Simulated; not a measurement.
**NiI2: which magnetic order is lowest**

Wanted: the moments of NiI2 and the energy of each order that was tried.

Main program and level: unnamed code; PBE with U = 6 eV on Ni d; plane-wave spin-polarised DFT, collinear, PAW, self-consistent single point; PAW set soft_1.

The database entry behind the starting cell differs from later determinations by our own check (an axis about 0.9 % short against later determinations), so it need not match the best structure at ambient conditions.

### Step 1. The starting structure

Symmetry: R-3m, No. 166, trigonal system. The conventional cell has a = 3.892 Å, b = 3.892 Å, c = 19.634 Å, α = 90.00°, β = 90.00°, γ = 120.00°. Ni has 6 I at 2.78 Å nearest. Nearest to I lie 3 Ni at 2.78 Å. Farther neighbours and most contacts between anions are not listed.

### Step 2. Run 1 (ferro +)

The first start has every moment pointing the same way.

Contents of input.yaml:

```yaml
crystal:
  lattice:
    - [1.946, 1.1235236238, 6.5446666667]
    - [-1.946, 1.1235236238, 6.5446666667]
    - [0.0, -2.2470472477, 6.5446666667]
  atoms:
    - { symbol: Ni, position: [0.0, 0.0, 0.0], spin: 2.0 }
    - { symbol: I, position: [0.25, 0.25, 0.25] }
    - { symbol: I, position: [0.75, 0.75, 0.75] }
magnetization:
  spin_polarized: true
kpoints:
  mp_grid: { grid: [8, 8, 8] }
hamiltonian:
  xc: pbe
  hubbard:
    sites: [{ species: Ni, l: d, u_eff: 6.0 }]
    projectors: ortho-atomic
  pseudopotentials: { kind: paw, paw: { folder: soft_1 } }
scf:
  occupations: { method: fermi_dirac, width: 0.05 }
checkpoint:
  write: ground.run
  compress: false
  write_wavefunctions: false
  write_every: 100000
```

Started as:

```bash
$ dft run input.yaml --threads 4 --pin off --max-ram 8192MiB --backend cpu --events-out ev --progress --plain --runs-dir out
```

Numbers of over 12 decimals in the logs are rounded to 6 here.

Output:

```text
basis.fft_grid_basis auto: the FFT boxes are laid along the combinations [[1, 0, -1], [0, 1, -1], [0, 0, 1]] of the cell's own vectors, 3.892, 3.892 and 6.920 Å long. The dense box has 27×27×48 points. Along the cell's own vectors, as sized, it would have 48×48×48, 3.16 times as many. Of the 12 symmetry operations that the crystal satisfies within crystal.symmetry.tolerance (time reversal apart; of a slab, those that [...]
Engine: dft, x86_64-unknown-linux-gnu
Pseudopotentials: kind: paw
Pseudopotential: Ni, paw, valence charge 18, recommended cutoff 420 eV (normal), soft_1/Ni.paw
Pseudopotential: I, paw, valence charge 17, recommended cutoff 420 eV (normal), soft_1/I.paw
Functional definition: PBE
  parameter kappa = 0.804
  parameter beta = 0.066725
  exchange = pbe_x(kappa = kappa, mu = beta*pi^2/3)
  correlation = pbe_c(beta = beta)
Crystal: 3 atoms, lattice volume = 85.855 Å³
Basis set: ecut = 420 eV, 1713 PW (Γ), FFT grids on a1−a3, a2−a3, a3
Bands: 33, of which v1, the nominal top of the filled ones, is band 26 counted from 1 (25 counted from 0)
Symmetry: 12 space group operations
Space group: R-3m (ITA 166), of the structure as read, at distance tolerance 4.4e-5 Å
Magnetic group: BNS 166.97 (UNI 1327), of the structure as read, at distance tolerance 4.4e-5 Å
k-points: 65 of 512
Non-local potential: Ni, projectors of the file, l = 0: 3, l = 1: 2, l = 2: 3, l = 3: 1
Non-local potential: I, projectors of the file, l = 0: 2, l = 1: 2, l = 2: 2, l = 3: 1
PAW form: soft (Blöchl's): semilocal exchange-correlation on the pseudo side does not see the compensation charge
PAW one-centre angular grid: Ni, 590 points (default); XC on 64 Gauss nodes
PAW one-centre angular grid: I, 590 points (default); XC on 64 Gauss nodes
Initial density: superposition of atomic densities (chi_scale 0.1, normalization cell, long waves kept (reshape's long-wave potential 0.11 eV rms))
Starting moments: Σ|m| = 2 μB on 1 of 3 sites
Initial wavefunctions: pseudopotential atomic-orbital guess
Functional: x = pbe(κ = 0.804, μ = 0.219515), c = pbe(β = 0.066725)
SCF iter   1: F=—  HF=-20870.364029 eV  |F-HF|=—  |Δ(HF+E_count)|=         —  Δρ=2.08e-1 (↑2.67e-2 ↓2.08e-1)  dr2=4.91e1  dr2_m=7.08e0  M=0.300 μB ∫|m|=0.324 μB  β_m=0.30  ethr=3.10e-3  ⟨swp⟩=8.6  Hψ=20928  notcnv=0  defer=13
preconditioner: auto → Kerker (q_TF=auto, 2.510 Å⁻¹)  [metal: Δε(μ)=0.005 eV  Ē_g=11.792 eV  σ=0.050 eV  W_gap=0.03  n_scr=28 (ndim 8)  ℏωp=19.6 eV  f_vac=0.045  D(μ)=3.87/eV (n_scr^D=28)]
spin=Collinear: Kerker preconditioning applied to the charge; magnetization (m = ρ↑ − ρ↓) channel mixes plain (no charge-response kernel on spin).
SCF iter   2: F=—  HF=-20864.562305 eV  |F-HF|=—  |Δ(HF+E_count)|=    5.80e0  Δρ=5.78e-2 (↑3.78e-2 ↓5.78e-2)  dr2=7.79e0  dr2_m=1.37e0  M=0.973 μB ∫|m|=1.015 μB  β_m=0.30  ethr=3.10e-3  ⟨swp⟩=3.5  Hψ=11494  notcnv=0  defer=165
SCF iter   3: F=—  HF=-20863.692901 eV  |F-HF|=—  |Δ(HF+E_count)|=   8.69e-1  Δρ=2.64e-2 (↑2.64e-2 ↓2.36e-2)  dr2=2.50e0  dr2_m=2.52e-1  M=1.330 μB ∫|m|=1.367 μB  β_m=0.30  ethr=3.10e-3  ⟨swp⟩=3.1  Hψ=6254  notcnv=0  defer=167
SCF iter   4: F=—  HF=-20863.467980 eV  |F-HF|=—  |Δ(HF+E_count)|=   2.25e-1  Δρ=2.34e-2 (↑7.93e-3 ↓2.34e-2)  dr2=3.85e-1  dr2_m=1.41e-1  M=1.832 μB ∫|m|=1.857 μB  β_m=1.00  ethr=3.10e-3  ⟨swp⟩=3.2  Hψ=9676  notcnv=0  defer=167
SCF iter   5: F=—  HF=-20863.857913 eV  |F-HF|=—  |Δ(HF+E_count)|=   3.90e-1  Δρ=2.21e-2 (↑4.67e-3 ↓2.21e-2)  dr2=5.31e-1  dr2_m=7.66e-2  M=1.990 μB ∫|m|=2.044 μB  β_m=1.00  ethr=7.41e-4  ⟨swp⟩=2.3  Hψ=7043  notcnv=0  defer=167
SCF iter   6: F=—  HF=-20864.325868 eV  |F-HF|=—  |Δ(HF+E_count)|=   4.68e-1  Δρ=7.40e-2 (↑1.48e-2 ↓7.40e-2)  dr2=6.23e0  dr2_m=7.22e-1  M=1.567 μB ∫|m|=1.634 μB  β_m=0.30  ethr=7.41e-4  ⟨swp⟩=4.2  Hψ=10107  notcnv=0  defer=168
SCF iter   7: F=—  HF=-20863.996548 eV  |F-HF|=—  |Δ(HF+E_count)|=   3.29e-1  Δρ=1.99e-2 (↑5.69e-3 ↓1.99e-2)  dr2=3.38e-1  dr2_m=1.14e-1  M=1.998 μB ∫|m|=2.056 μB  β_m=1.00  ethr=7.41e-4  ⟨swp⟩=3.9  Hψ=9252  notcnv=0  defer=167
SCF iter   8: F=—  HF=-20864.144245 eV  |F-HF|=—  |Δ(HF+E_count)|=   1.48e-1  Δρ=4.06e-3 (↑3.01e-3 ↓4.06e-3)  dr2=6.65e-2  dr2_m=3.10e-4  M=1.999 μB ∫|m|=2.052 μB  β_m=1.00  ethr=6.50e-4  ⟨swp⟩=2.5  Hψ=6849  notcnv=0  defer=162
SCF iter   9: F=—  HF=-20864.277387 eV  |F-HF|=—  |Δ(HF+E_count)|=   1.33e-1  Δρ=6.78e-3 (↑2.15e-3 ↓6.78e-3)  dr2=7.80e-2  dr2_m=4.55e-3  M=2.000 μB ∫|m|=2.053 μB  β_m=1.00  ethr=1.28e-4  ⟨swp⟩=2.0  Hψ=6200  notcnv=0  defer=161
SCF iter  10: F=—  HF=-20864.375799 eV  |F-HF|=—  |Δ(HF+E_count)|=   9.84e-2  Δρ=1.44e-2 (↑5.23e-3 ↓1.44e-2)  dr2=3.32e-1  dr2_m=1.65e-2  M=2.000 μB ∫|m|=2.054 μB  β_m=1.00  ethr=1.28e-4  ⟨swp⟩=1.6  Hψ=5257  notcnv=0  defer=161
[...]
spin-set hold released at iteration 12 (site moments contracting): the magnetisation degrees of freedom join the quasi-Newton model from the next iteration; the mixer history was flushed
[...]
SCF iter  17: F=—  HF=-20864.483836 eV  |F-HF|=—  |Δ(HF+E_count)|=   9.41e-5  Δρ=2.50e-4 (↑1.61e-4 ↓2.50e-4)  dr2=1.15e-4  dr2_m=3.70e-6  M=2.000 μB ∫|m|=2.048 μB  β_m=0.88  ethr=2.21e-6  ⟨swp⟩=2.0  Hψ=5062  notcnv=0  defer=165
SCF iter  18: F=—  HF=-20864.483833 eV  |F-HF|=—  |Δ(HF+E_count)|=   2.74e-6  Δρ=2.57e-4 (↑7.64e-5 ↓2.57e-4)  dr2=1.06e-4  dr2_m=7.40e-6  M=2.000 μB ∫|m|=2.048 μB  β_m=0.94  ethr=2.21e-7  ⟨swp⟩=2.1  Hψ=7432  notcnv=0  defer=165
SCF iter  19: F=—  HF=-20864.483834 eV  |F-HF|=—  |Δ(HF+E_count)|=   1.98e-7  Δρ=3.53e-5 (↑2.09e-5 ↓3.53e-5)  dr2=4.04e-6  dr2_m=2.65e-7  M=2.000 μB ∫|m|=2.048 μB  β_m=0.93  ethr=2.03e-7  ⟨swp⟩=2.0  Hψ=5013  notcnv=0  defer=165
SCF iter  20: F=—  HF=-20864.483835 eV  |F-HF|=—  |Δ(HF+E_count)|=   1.21e-6  Δρ=1.63e-5 (↑7.54e-6 ↓1.63e-5)  dr2=6.68e-7  dr2_m=4.47e-8  M=2.000 μB ∫|m|=2.048 μB  β_m=0.96  ethr=7.77e-9  ⟨swp⟩=2.0  Hψ=5536  notcnv=0  defer=165
SCF iter  21: F=-20864.483835 eV  HF=-20864.483835 eV  |F-HF|=3.25e-8  |Δ(HF+E_count)|=   4.84e-7  Δρ=3.78e-6 (↑2.15e-6 ↓3.78e-6)  dr2=3.68e-8  dr2_m=2.14e-9  M=2.000 μB ∫|m|=2.048 μB  ethr=1.92e-10  ⟨swp⟩=1.7  Hψ=11799  notcnv=0
SCF 1 converged in 21 iterations: F = -20864.483835 eV  dr2 = 3.68e-8
  greatest PAW one-centre occupation: 1.001 electrons in one spin orbital (limit 2), on the Ni atom at site 0 (counted from 0), in its partial waves of l = 1
Symmetry: 6 space group operations
k-points: 90 of 512
Initial density: read from a saved state, or passed on in memory by an earlier SCF of this step, an earlier step, the calling program or the single point that the run made first
Starting moments: Σ|m| = 2 μB on 1 of 3 sites; this step starts from the density that it was given
Initial wavefunctions: those read from a saved state, or passed on in memory by an earlier step or the calling program
iter 1 solved again at ethr=7.08e-11 eV; its pass at ethr=1.92e-6 eV (dr2=3.68e-8 eV) is discarded
SCF iter   1: F=—  HF=-20864.483835 eV  |F-HF|=—  |Δ(HF+E_count)|=         —  Δρ=3.78e-6 (↑2.16e-6 ↓3.78e-6)  dr2=3.67e-8  dr2_m=2.15e-9  M=2.000 μB ∫|m|=2.048 μB  ethr=7.08e-11  ⟨swp⟩=1.0  Hψ=32725  notcnv=0
preconditioner: auto → Resta (q_TF=auto, 2.510 Å⁻¹)  ε∞=4.2  [insulator: Δε(μ)=0.932 eV  Ē_g=10.925 eV  σ=0.050 eV  W_gap=1.00  n_scr=28 (ndim 8)  ℏωp=19.6 eV  f_vac=0.063  D(μ)=0.00/eV (n_scr^D=0)  ε∞_Penn≈4.2]
spin=Collinear: Resta preconditioning applied to the charge; magnetization (m = ρ↑ − ρ↓) channel mixes plain (no charge-response kernel on spin).
SCF iter   2: F=—  HF=-20864.481838 eV  |F-HF|=—  |Δ(HF+E_count)|=   2.00e-3  Δρ=2.87e-3 (↑8.45e-4 ↓2.87e-3)  dr2=1.22e-2  dr2_m=8.39e-4  M=2.000 μB ∫|m|=2.048 μB  ethr=1.92e-6  ⟨swp⟩=1.0  Hψ=28705  notcnv=0
SCF iter   3: F=—  HF=-20864.483831 eV  |F-HF|=—  |Δ(HF+E_count)|=   1.99e-3  Δρ=1.43e-4 (↑3.56e-5 ↓1.43e-4)  dr2=2.79e-5  dr2_m=2.36e-6  M=2.000 μB ∫|m|=2.048 μB  ethr=1.92e-6  ⟨swp⟩=1.0  Hψ=13093  notcnv=0
SCF iter   4: F=-20864.483835 eV  HF=-20864.483835 eV  |F-HF|=1.46e-9  |Δ(HF+E_count)|=   4.11e-6  Δρ=6.41e-7 (↑4.78e-7 ↓6.41e-7)  dr2=1.27e-9  dr2_m=3.05e-11  M=2.000 μB ∫|m|=2.048 μB  ethr=1.92e-10  ⟨swp⟩=1.4  Hψ=12713  notcnv=0
SCF 2 converged in 4 iterations: F = -20864.483835 eV  dr2 = 1.27e-9
an SCF along what the orbitals of the run's state read of its open shells (or to have them read: on a GPU, or by another smearing), with 6 of the crystal's symmetry operations given up (90 k-points in place of 65), reached no lower state that the run goes on to. This is no proof of a minimum
SCF converged after 21 iterations
Magnetization: 2.0000 μB (27.0000 up, 25.0000 down)
Absolute magnetization: 2.0457 μB (∫|ρ↑−ρ↓|, with the PAW one-centre terms)
Spin contamination: 0.0035 ħ² per cell (⟨S²⟩ above its minimum at these occupations)
Per-site moments (μB) at R_I (Å): [(1.522897, 1.146591), (0.153382, 1.146591), (0.153382, 1.146591)]
Free energy (F): -20864.483835 eV
Harris-Foulkes:  -20864.483835 eV  (|F-HF|=3.25e-8)
Internal energy: -20864.483831 eV  (E = F + TS)
E sigma→0 (E₀):  -20864.483833 eV
Entropy (-TS):   -0.000004 eV (-0.001 meV/atom)
Fermi energy:    8.768244 eV
--- Per-component energies (eV) ---
  E_band       = -1174.293314
  E_kinetic    = 650.773193
  E_local      = -8658.969402  (includes V_loc(G=0)·N_el)
  E_nonlocal   = 117.209356
  E_hartree    = 4179.986721
  E_xc         = -326.304403
  E_vxc        = -364.469582  (∫ρ·V_xc dr)
  E_hubbard    = 1.271961  (on-site DFT+U / exact-exchange correction)
  E_vhub       = -22.993569  (the Hubbard potential's part of the band-sum identity)
  E_paw        = -11224.773187  (= ΣΔE_a)
  E_vpaw       = -1255.814692  (= ΣTr[D̂ρ^β])
  E_aug_tail   = -0.004004  (compensation charges beyond the density's cutoff)
  E_ewald      = -5603.674067
  E_smearing   = -0.000004  (= −TS)
  E_closure    = 0.000000  (closes the sum)
  Σ components = -20864.483835   (vs F -20864.483835, Δ=0.00e0)
Occupation matrices written to <dir>
```

It took 28 s on 4 threads of Intel Xeon Platinum 8375C at 2.90GHz (Ice Lake), shared host; peak memory 1.4 GiB; 99 s of CPU time.

The column dr2 measures how far the density is from self-consistency, as an energy; F and HF (Harris–Foulkes) agree once it is small.

Site moment by atom:

```csv
atom,site moment (μB)
Ni1,1.52
I2,0.15
I3,0.15
```

The run ends ferromagnetic, with moments up to 1.52 μB.

### Step 3. Start 2: antiferro q=(0,0,1/2) +−

Wavevectors q are in fractions of the reciprocal vectors of the first cell as typed.

Now an order with opposed moments, at the same cutoff and smearing.

To compare like with like, the orbital state of the lowest run so far is carried over.

This order needs a doubled cell of 6 atoms.

Contents of input.yaml:

```yaml
crystal:
  lattice:
    - [1.946, 1.1235236238, 6.5446666667]
    - [-1.946, 1.1235236238, 6.5446666667]
    - [0.0, -4.4940944954, 13.0893333334]
  atoms:
    - { symbol: Ni, position: [0.0, 0.0, 0.0], spin: 2.0 }
    - { symbol: Ni, position: [0.0, 0.0, 0.5], spin: -2.0 }
    - { symbol: I, position: [0.25, 0.25, 0.125] }
    - { symbol: I, position: [0.25, 0.25, 0.625] }
    - { symbol: I, position: [0.75, 0.75, 0.375] }
    - { symbol: I, position: [0.75, 0.75, 0.875] }
magnetization:
  spin_polarized: true
kpoints:
  mp_grid: { grid: [8, 8, 4] }
hamiltonian:
  xc: pbe
  hubbard:
    occupation_matrices:
      a0_more:
        matrix:
          - [0.9972, 0.0, 0.0, 0.0, 0.0]
          - [0.0, 0.9978, 0.0, 0.0, -0.0003]
          - [0.0, 0.0, 0.9978, -0.0003, 0.0]
          - [0.0, 0.0, -0.0003, 0.9972, 0.0]
          - [0.0, -0.0003, 0.0, 0.0, 0.9972]
      a0_less:
        matrix:
          - [0.9946, 0.0, 0.0, 0.0, 0.0]
          - [0.0, 0.4982, 0.0, 0.0, 0.336]
          - [0.0, 0.0, 0.4982, 0.336, 0.0]
          - [0.0, 0.0, 0.336, 0.7671, 0.0]
          - [0.0, 0.336, 0.0, 0.0, 0.7671]
    sites:
      - { site: 0, l: d, u_eff: 6.0, starting_ns: [{ spin: up, occupation_matrix: a0_more }, { spin: down, occupation_matrix: a0_less }] }
      - { site: 1, l: d, u_eff: 6.0, starting_ns: [{ spin: up, occupation_matrix: a0_less }, { spin: down, occupation_matrix: a0_more }] }
    projectors: ortho-atomic
  pseudopotentials: { kind: paw, paw: { folder: soft_1 } }
scf:
  occupations: { method: fermi_dirac, width: 0.05 }
  lower_state_search: "off"
checkpoint:
  write: ground.run
  compress: false
  write_wavefunctions: false
  write_every: 100000
output:
  write_density: true
  write_potential: true
  elf: true
  volumetric_format: npy
```

Output:

```text
[...]
Crystal: 6 atoms, lattice volume = 171.709 Å³
Basis set: ecut = 420 eV, 3379 PW (Γ)
Bands: 65, of which v1, the nominal top of the filled ones, is band 52 counted from 1 (51 counted from 0)
Symmetry: 4 space group operations
[...]
k-points: 78 of 256
[...]
Starting moments: Σ|m| = 4 μB on 2 of 6 sites
Starting magnetic order: antiferromagnet; a translation exchanges its spin sublattices: spin-degenerate at every k-point
[...]
SCF iter   1: F=—  HF=-41739.344380 eV  |F-HF|=—  |Δ(HF+E_count)|=         —  Δρ=1.44e-1 (↑1.44e-1 ↓1.44e-1)  dr2=9.36e1  dr2_m=1.31e1  M=0.000 μB ∫|m|=0.729 μB  β_m=0.30  ethr=3.10e-3  ⟨swp⟩=7.5  Hψ=21134  notcnv=0  defer=120
[...]
SCF iter  17: F=-41728.970139 eV  HF=-41728.970139 eV  |F-HF|=1.55e-8  |Δ(HF+E_count)|=   1.26e-7  Δρ=3.63e-6 (↑3.63e-6 ↓3.63e-6)  dr2=4.26e-8  dr2_m=8.87e-9  M=0.000 μB ∫|m|=3.693 μB  ethr=9.62e-11  ⟨swp⟩=12.9  Hψ=26541  notcnv=0
SCF 1 converged in 17 iterations: F = -41728.970139 eV  dr2 = 4.26e-8
[...]
SCF converged after 17 iterations
Magnetization: 0.0000 μB (52.0000 up, 52.0000 down)
Absolute magnetization: 3.6680 μB (∫|ρ↑−ρ↓|, with the PAW one-centre terms)
[...]
Per-site moments (μB) at R_I (Å): [(1.518439, 1.146591), (-1.518439, 1.146591), (0.050156, 1.146591), (-0.050156, 1.146591), (-0.050156, 1.146591), (0.050156, 1.146591)]
Free energy (F): -41728.970139 eV
[...]
Internal energy: -41728.970137 eV  (E = F + TS)
E sigma→0 (E₀):  -41728.970138 eV
Entropy (-TS):   -0.000002 eV (-0.000 meV/atom)
Fermi energy:    8.780663 eV
[...]
--- Specified on-site occupations, and those of the state reported ---
  electrons in the specified blocks: 17.0248 specified, 17.0309 found
  site 0 (l=d) ↓: largest change of an orbital's occupation 0.0111; electrons 3.5252 specified, 3.5292 found; spectral distance 0.0122
  site 1 (l=d) ↑: largest change of an orbital's occupation 0.0111; electrons 3.5252 specified, 3.5292 found; spectral distance 0.0122
[...]
--- Band table (eV; the first three rows and the last of 156) ---
  k-point 0 ↑: bands = [... 48 lower, 7.8876, 7.8910, 8.0667, 8.0688, 9.7070, 9.7516, 11.7196, 12.0587, ... 9 higher]
  k-point 1 ↑: bands = [... 48 lower, 7.3608, 7.7500, 7.8241, 7.9611, 9.6374, 9.6803, 11.9304, 12.7047, ... 9 higher]
  k-point 2 ↑: bands = [... 48 lower, 7.2969, 7.3826, 7.7379, 7.8819, 9.5999, 9.6574, 12.4412, 12.5814, ... 9 higher]
  k-point 77 ↓: bands = [... 48 lower, 7.0468, 7.1915, 7.2257, 8.2211, 9.5141, 9.8607, 12.0835, 12.2320, ... 9 higher]
Occupation matrices written to <dir>
```

It took 28 s on 4 threads; peak memory 1.6 GiB.

Site moment by atom:

```csv
atom,site moment (μB)
Ni1,1.52
Ni2,-1.52
I3,0.05
I4,-0.05
I5,-0.05
I6,0.05
```

The run ends antiferromagnetic, with moments up to 1.52 μB, 0.411 meV an atom below the first run in free energy.

### Step 4. Order 3, typed as ferro +

The density is converged from the given moments; the state reached depends on that start.

An open shell under U can end in several orbital states, so this order is run again from the occupation matrices of the lowest run so far.

Contents of input.yaml:

```yaml
crystal:
  lattice:
    - [1.946, 1.1235236238, 6.5446666667]
    - [-1.946, 1.1235236238, 6.5446666667]
    - [0.0, -2.2470472477, 6.5446666667]
  atoms:
    - { symbol: Ni, position: [0.0, 0.0, 0.0], spin: 2.0 }
    - { symbol: I, position: [0.25, 0.25, 0.25] }
    - { symbol: I, position: [0.75, 0.75, 0.75] }
magnetization:
  spin_polarized: true
kpoints:
  mp_grid: { grid: [8, 8, 8] }
hamiltonian:
  xc: pbe
  hubbard:
    occupation_matrices:
      a0_more:
        matrix:
          - [0.997, 0.0, 0.0, -0.0001, 0.0]
          - [0.0, 0.9977, 0.0, 0.0, -0.0003]
          - [0.0, 0.0, 0.9977, -0.0003, 0.0]
          - [-0.0001, 0.0, -0.0003, 0.997, 0.0]
          - [0.0, -0.0003, 0.0, 0.0, 0.9969]
      a0_less:
        matrix:
          - [0.9948, 0.0, 0.0014, -0.0008, 0.0]
          - [0.0, 0.5082, 0.0, 0.0, 0.3325]
          - [0.0014, 0.0, 0.4954, 0.3398, 0.0]
          - [-0.0008, 0.0, 0.3398, 0.7633, 0.0]
          - [0.0, 0.3325, 0.0, 0.0, 0.7675]
    sites:
      - { site: 0, l: d, u_eff: 6.0, starting_ns: [{ spin: up, occupation_matrix: a0_more }, { spin: down, occupation_matrix: a0_less }] }
    projectors: ortho-atomic
  pseudopotentials: { kind: paw, paw: { folder: soft_1 } }
scf:
  occupations: { method: fermi_dirac, width: 0.05 }
  lower_state_search: "off"
checkpoint:
  write: ground.run
  compress: false
  write_wavefunctions: false
  write_every: 100000
```

Output:

```text
[...]
Free energy (F): -20864.483835 eV
[...]
Internal energy: -20864.483831 eV  (E = F + TS)
E sigma→0 (E₀):  -20864.483833 eV
Entropy (-TS):   -0.000004 eV (-0.001 meV/atom)
Fermi energy:    8.768307 eV
[...]
--- Specified on-site occupations, and those of the state reported ---
  electrons in the specified blocks: 8.5155 specified, 8.5124 found
[...]
Occupation matrices written to <dir>
[key lines of the parts left out:]
SCF converged after 16 iterations
Magnetization: 2.0000 μB (27.0000 up, 25.0000 down)
```

Elapsed: 17 s, on 4 threads; peak memory 0.94 GiB; 62 s of CPU time.

Site moment by atom:

```csv
atom,site moment (μB)
Ni1,1.52
I2,0.15
I3,0.15
```

The run ends ferromagnetic, with moments up to 1.52 μB.

It ends on the same state as the earlier run of this order.

### Step 5. Energies of the orders

Lowest of the starts tried; no proof of the ground state. Ranking, by row:

```csv
typed order,final state,order kept,energy over the lowest (meV an atom),energy (meV a magnetic atom),largest moment (μB),net moment (μB a cell),atoms
"antiferro q=(0,0,1/2) +-",antiferromagnetic,yes,0,0,1.518,0,6
ferro +,ferromagnetic,yes,0.411,1.234,1.523,2,3
```

### Step 6. Results

| Quantity | Value |
| --- | --- |
| lowest state found | antiferromagnetic (typed antiferro q=(0,0,1/2) +−) |
| largest site moment in that state | 1.52 μB |
| net moment a cell in that state | 0 μB |
| next state | ferromagnetic, 1.23 meV a magnetic atom higher |

**Reading.** Of the runs that finished, the antiferromagnetic state from the start «antiferro q=(0,0,1/2) +−» lies lowest, with moments up to 1.52 μB, 1.2 meV a magnetic atom below the next, a ferromagnetic state. The two lowest states lie so close that the mesh, the functional or spin–orbit coupling could swap them. The moments on Ni change by no more than 1 % between the orders, so they keep their size.

Caveats: Only 2 distinct collinear end states were compared; further patterns, canted and longer-period orders are not in the ranking. The cell is a database entry; whether it is the phase that this substance takes at low temperature was not checked, so the results belong to this structure alone. The program's own search for lower states was off in the run that this rests on.

[Logs and program files are shortened in this print: banners, set-up blocks, solver, clock and traceback lines can be left out without a mark of their own.]

[Logs are printed without paths, hosts, clocks, repeated set-up lines and the standing remarks that a program may print on its own settings, such as how far it seeks lower states.]

[Hosts, paths, dates, database ids (printed as entryN), source tags and the programs' standing remarks are cut or masked in the printed files.]

[Where a cell is said to come from a database of computed structures, the database is the Materials Project.]
